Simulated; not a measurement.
# Monolayer T-HfS2, strain -4 %: surface electronic structure, part 3 of 3

Wanted: the bands by layer, the work function or ionisation potential, and valence spectra of monolayer T-HfS2, strain -4 %. Spin–orbit coupling is left out of the bands unless a step names it.

DFT, PBEsol, plane-wave PAW, scalar-relativistic; PAW set soft_1.

So far, gap on the k-mesh (eV): step 3 (relaxation) 0.689.

### 4. Layer-resolved bands, DOS and potential (continued)

Shapes are the site's partial DOS without matrix elements, which overweights lines from ligand s bands. Table of intensity by emission energy less the core level's binding energy, zero at the valence-band maximum; read off at these points; values in % of the unpolarised maximum:

```csv
emission energy less the core level's binding energy (eV),S K-beta,"S K-beta, E along x","S K-beta, E along y","S K-beta, E along z","S L2,3",Hf L-beta5
-15.00,0.376,0.362,0.362,0.404,2.41,14.1
-14.50,0.440,0.415,0.415,0.490,3.64,16.5
-14.00,0.545,0.497,0.497,0.643,6.33,19.2
-13.50,0.739,0.638,0.638,0.941,13.9,22.2
-13.00,1.05,0.886,0.886,1.38,30.3,25.2
-12.50,1.45,1.25,1.25,1.86,63.9,27.8
-12.00,1.77,1.62,1.62,2.06,98.9,29.5
-11.50,1.63,1.60,1.60,1.68,78.5,30.1
-11.00,1.25,1.24,1.24,1.26,36.4,29.6
-10.50,1.05,1.06,1.06,1.05,12.2,28.7
-10.00,1.05,1.06,1.06,1.03,5.94,27.8
-9.50,1.15,1.17,1.17,1.10,3.57,27.5
-9.00,1.31,1.34,1.34,1.24,2.41,27.8
-8.50,1.55,1.60,1.60,1.45,1.75,29.1
-8.00,1.89,1.96,1.96,1.74,1.33,31.5
-7.50,2.39,2.50,2.50,2.16,1.06,35.0
-7.00,3.16,3.35,3.35,2.79,0.882,39.9
-6.50,4.48,4.82,4.82,3.79,0.769,46.2
-6.00,7.16,7.94,7.94,5.62,0.731,54.2
-5.50,13.9,16.0,16.0,9.65,0.950,63.5
-5.00,26.8,30.4,30.4,19.6,2.21,73.7
-4.50,42.8,44.5,44.5,39.3,5.23,83.7
-4.00,63.5,66.3,66.3,58.1,6.27,92.3
-3.50,74.2,78.3,78.3,66.2,3.43,98.1
-3.00,85.1,81.7,81.7,91.8,4.52,100.0
-2.73,98.1,95.1,95.1,104,6.91,99.1
-2.63,99.9,97.8,97.8,104,7.18,98.4
-2.50,98.1,97.1,97.1,100,7.18,97.2
-2.00,79.5,77.9,77.9,82.7,3.60,90.2
-1.50,86.5,80.5,80.5,98.4,3.71,80.4
-1.00,73.1,65.9,65.9,87.5,1.40,69.4
-0.50,38.0,36.8,36.8,40.4,0.588,58.7
0.00,16.5,17.4,17.4,14.7,0.229,49.0
0.50,7.95,8.05,8.05,7.76,0.184,40.8
1.00,4.83,4.77,4.77,4.95,0.159,33.9
```

Sums over each group's atoms; left-over states aren't shared out by site. Site centres, by row:

```csv
group,element,shell,occupied states,centre of occupied part (eV),centre up to the window's top (eV)
layer 1,S,3s,1.695,-11.19,-10.44
layer 1,S,3p,4.456,-2.658,-1.587
layer 2,Hf,6s,0.5943,-8.713,-5.639
layer 2,Hf,5d,2.844,-4.611,0.7871
layer 2,Hf,4f,13.99,-11.75,-11.75
layer 3,S,3s,1.695,-11.19,-10.44
layer 3,S,3p,4.456,-2.658,-1.587
```

Window up to 5.8 eV. Shell moments, by row:

```csv
element,shell,occupied states an atom,centre of occupied part (eV),rms width of occupied part (eV),centre up to the window's top (eV),rms width up to the window's top (eV)
S,3s,1.695,-11.19,2.583,-10.44,4.213
S,3p,4.456,-2.658,1.472,-1.587,2.79
Hf,6s,0.5943,-8.713,4.296,-5.639,6.657
Hf,6p*,0.263,-4.142,3.564,2.427,4.3
Hf,5d,2.844,-4.611,3.478,0.7871,4.487
Hf,4f,13.99,-11.75,0.4109,-11.75,0.488
```

Table of broadened DOS, unweighted empty DOS by E, zero at the valence-band maximum; read off at these points:

E (eV), broadened DOS, unweighted empty DOS (states/eV/cell) and a bar:
```
    -0.93       0.00 
    -0.63       0.00 
    -0.33       0.00 
    -0.03       0.00 
     0.27       0.03 
     0.57       0.24 ###
     0.77       0.50 ######
     1.07       0.94 ############
     1.37       1.05 #############
     1.67       1.35 #################
     1.97       1.59 ####################
     2.27       1.44 ##################
     2.57       1.51 ###################
     2.87       1.44 ##################
     3.17       1.42 ##################
     3.47       1.64 #####################
     3.67       1.49 ###################
     3.97       1.80 #######################
     4.27       2.18 ############################
     4.57       1.92 ########################
     4.87       1.78 ######################
     5.17       2.38 ##############################
```

Recipe: projected DOS times atomic cross section and asymmetry factor (linear light, 0° from the polarisation), occupied states only, Fermi edge at 300 K, a Lorentzian width of 0.1 eV growing by 0.05 eV per eV of binding energy, and a resolution of 0.2 eV. Each atom is damped by exp[−depth/(λ cos θ)], θ = 75° from the normal, λ from the universal curve. Curves are cut 10 eV under the photon energy, above any shell that the free atom's threshold puts out of reach, or at the lower edge of the window: 10.5 eV at 21.2 eV, 15.2 eV at 60 eV, 15.2 eV at 1486.7 eV, 15.2 eV at 8047.8 eV and 15.2 eV at 9251.7 eV. A star in tables and legends marks shells that hold the states left over by the projection (0.5 % of the filled ones), a stand-in for orbitals that the files don't project on. Matrix elements of the solid and inelastic losses aren't modelled, nor non-dipole terms, which matter above 3 keV.

Share of each shell in the spectrum's area (%), by photon energy:

```csv
shell,21.2 eV,60 eV,1486.7 eV,8047.8 eV,9251.7 eV
S 3s,0.0,22.3,4.4,28.4,32.3
S 3p,67.1,37.1,2.2,2.0,1.9
Hf 6s,0.0,0.1,0.2,3.3,4.2
Hf 5d,32.6,12.6,2.9,13.8,14.5
Hf 4f,0.0,27.8,90.3,52.1,46.7
```

Cross sections used, in Mb an electron:

```csv
shell,21.2 eV,60 eV,1486.7 eV,8047.8 eV,9251.7 eV
S 3s,-,0.19,9.8e-4,1.5e-5,1.0e-5
S 3p,1.1,0.18,2.5e-4,8.4e-7,5.0e-7
Hf 6s,0.019,0.012,2.0e-4,1.0e-5,7.6e-6
Hf 5d,4.4,0.33,1.0e-3,1.2e-5,7.9e-6
Hf 4f,-,0.17,0.0073,1.2e-5,6.5e-6
```

Regions along c: top from 10.0 to 14.4 Å, middle from 8.3 to 9.5 Å.

States with weight above 0.08 nearest the zero at K of the zone, within the window kept, -5.3 to 5.2 eV (levels that the program groups as degenerate share a row):

```csv
E (eV),"weight, total","weight, top","weight, middle"
-4.13,1.00,0.32,0.10
-3.92,2.00,0.56,0.35
-2.29,2.00,0.55,0.53
-2.19,1.00,0.39,0.05
2.88,1.00,0.09,0.55
3.42,2.00,0.31,1.01
```

States with weight above 0.08 nearest the zero at Γ of the zone, within the window kept, -5.3 to 5.2 eV (levels that the program groups as degenerate share a row):

```csv
E (eV),"weight, total","weight, top","weight, middle"
-4.73,1.00,0.25,0.37
-2.73,2.00,0.40,0.65
-1.36,1.00,0.29,0.14
0.00,2.00,0.75,0.09
1.89,2.00,0.18,1.03
2.36,1.00,0.24,0.23
```

States with weight above 0.08 nearest the zero at M of the zone, within the window kept, -5.3 to 5.2 eV (levels that the program groups as degenerate share a row):

```csv
E (eV),"weight, total","weight, top","weight, middle"
-5.33,1.00,0.27,0.20
-3.50,1.00,0.35,0.12
-2.86,1.00,0.27,0.28
-2.67,1.00,0.27,0.16
-1.65,1.00,0.30,0.20
-1.09,1.00,0.35,0.09
0.70,1.00,0.21,0.31
4.38,1.00,0.02,0.81
4.65,1.00,0.04,0.68
```

The largest force component on a free atom is 0.054 eV/Å, a little over the usual target of 0.03 eV/Å.

### 5. Summary of results

| Property | Result |
| --- | --- |
| ionisation potential | 6.03 eV |
| electron affinity (Kohn–Sham) | 5.33 eV |

In words: The valence top of monolayer T-HfS2, strain -4 % lies 6.03 eV below the vacuum and the lowest empty level 5.33 eV. The gap on the path is indirect, from Γ to M. At 21.2 eV the valence spectrum has its highest listed peaks within 10.1 eV at 1.6 eV (S 3p), 2.7 eV (S 3p) and 3.7 eV (S 3p). At 1486.7 eV the valence spectrum has its highest listed peak within 13 eV at 11.8 eV (Hf 4f). The shell named is the one with most of the intensity, cross sections included, not always the one with most states there. In the main run, from 1486.7 eV towards hard X-rays the S 3s share grows by 28 points, as its cross section falls more slowly with photon energy than those of the shells it gains on. The structure comes from a computed Materials Project entry, not from a measurement. The strain counts from the parent's lattice, not from this functional's own. Semilocal functionals put filled localised shells such as Hf 4f too near the top of the filled states. Spin–orbit coupling is left out, which matters for the heavy atoms here. The affinity uses the Kohn–Sham gap, which is too small, so the true affinity is lower and the true ionisation potential usually higher.

Run times and hardware (HfS2, 3 atoms, cutoff 420 eV), on shared hosts:

| run | level | k-mesh | hardware | wall time |
| --- | --- | --- | --- | --- |
| relaxation of atoms | PBEsol+D3(BJ) | 6×6×1 | 4 threads of Intel Xeon at 2.50GHz (Skylake/Cascade Lake) | 14 s |
| SCF, states at listed k-points and DOS | PBEsol | 12×12×1 | 4 threads of Intel Xeon at 2.50GHz (Skylake/Cascade Lake) | 15 s |
| SCF | PBEsol | 6×6×4 | 4 threads of Arm Neoverse V2 | 1.3 s |

[Logs are printed without paths, hosts, clocks, repeated set-up lines and the standing remarks that a program may print on its own settings, such as how far it seeks lower states.]

[Hosts, paths, dates, database ids (printed as entryN), source tags and the programs' standing remarks are cut or masked in the printed files.]

[Maps of the electrostatic potential energy from the program leave out the sawtooth potential of an applied field or a dipole correction, so their vacuum need not be flat; work functions include it.]
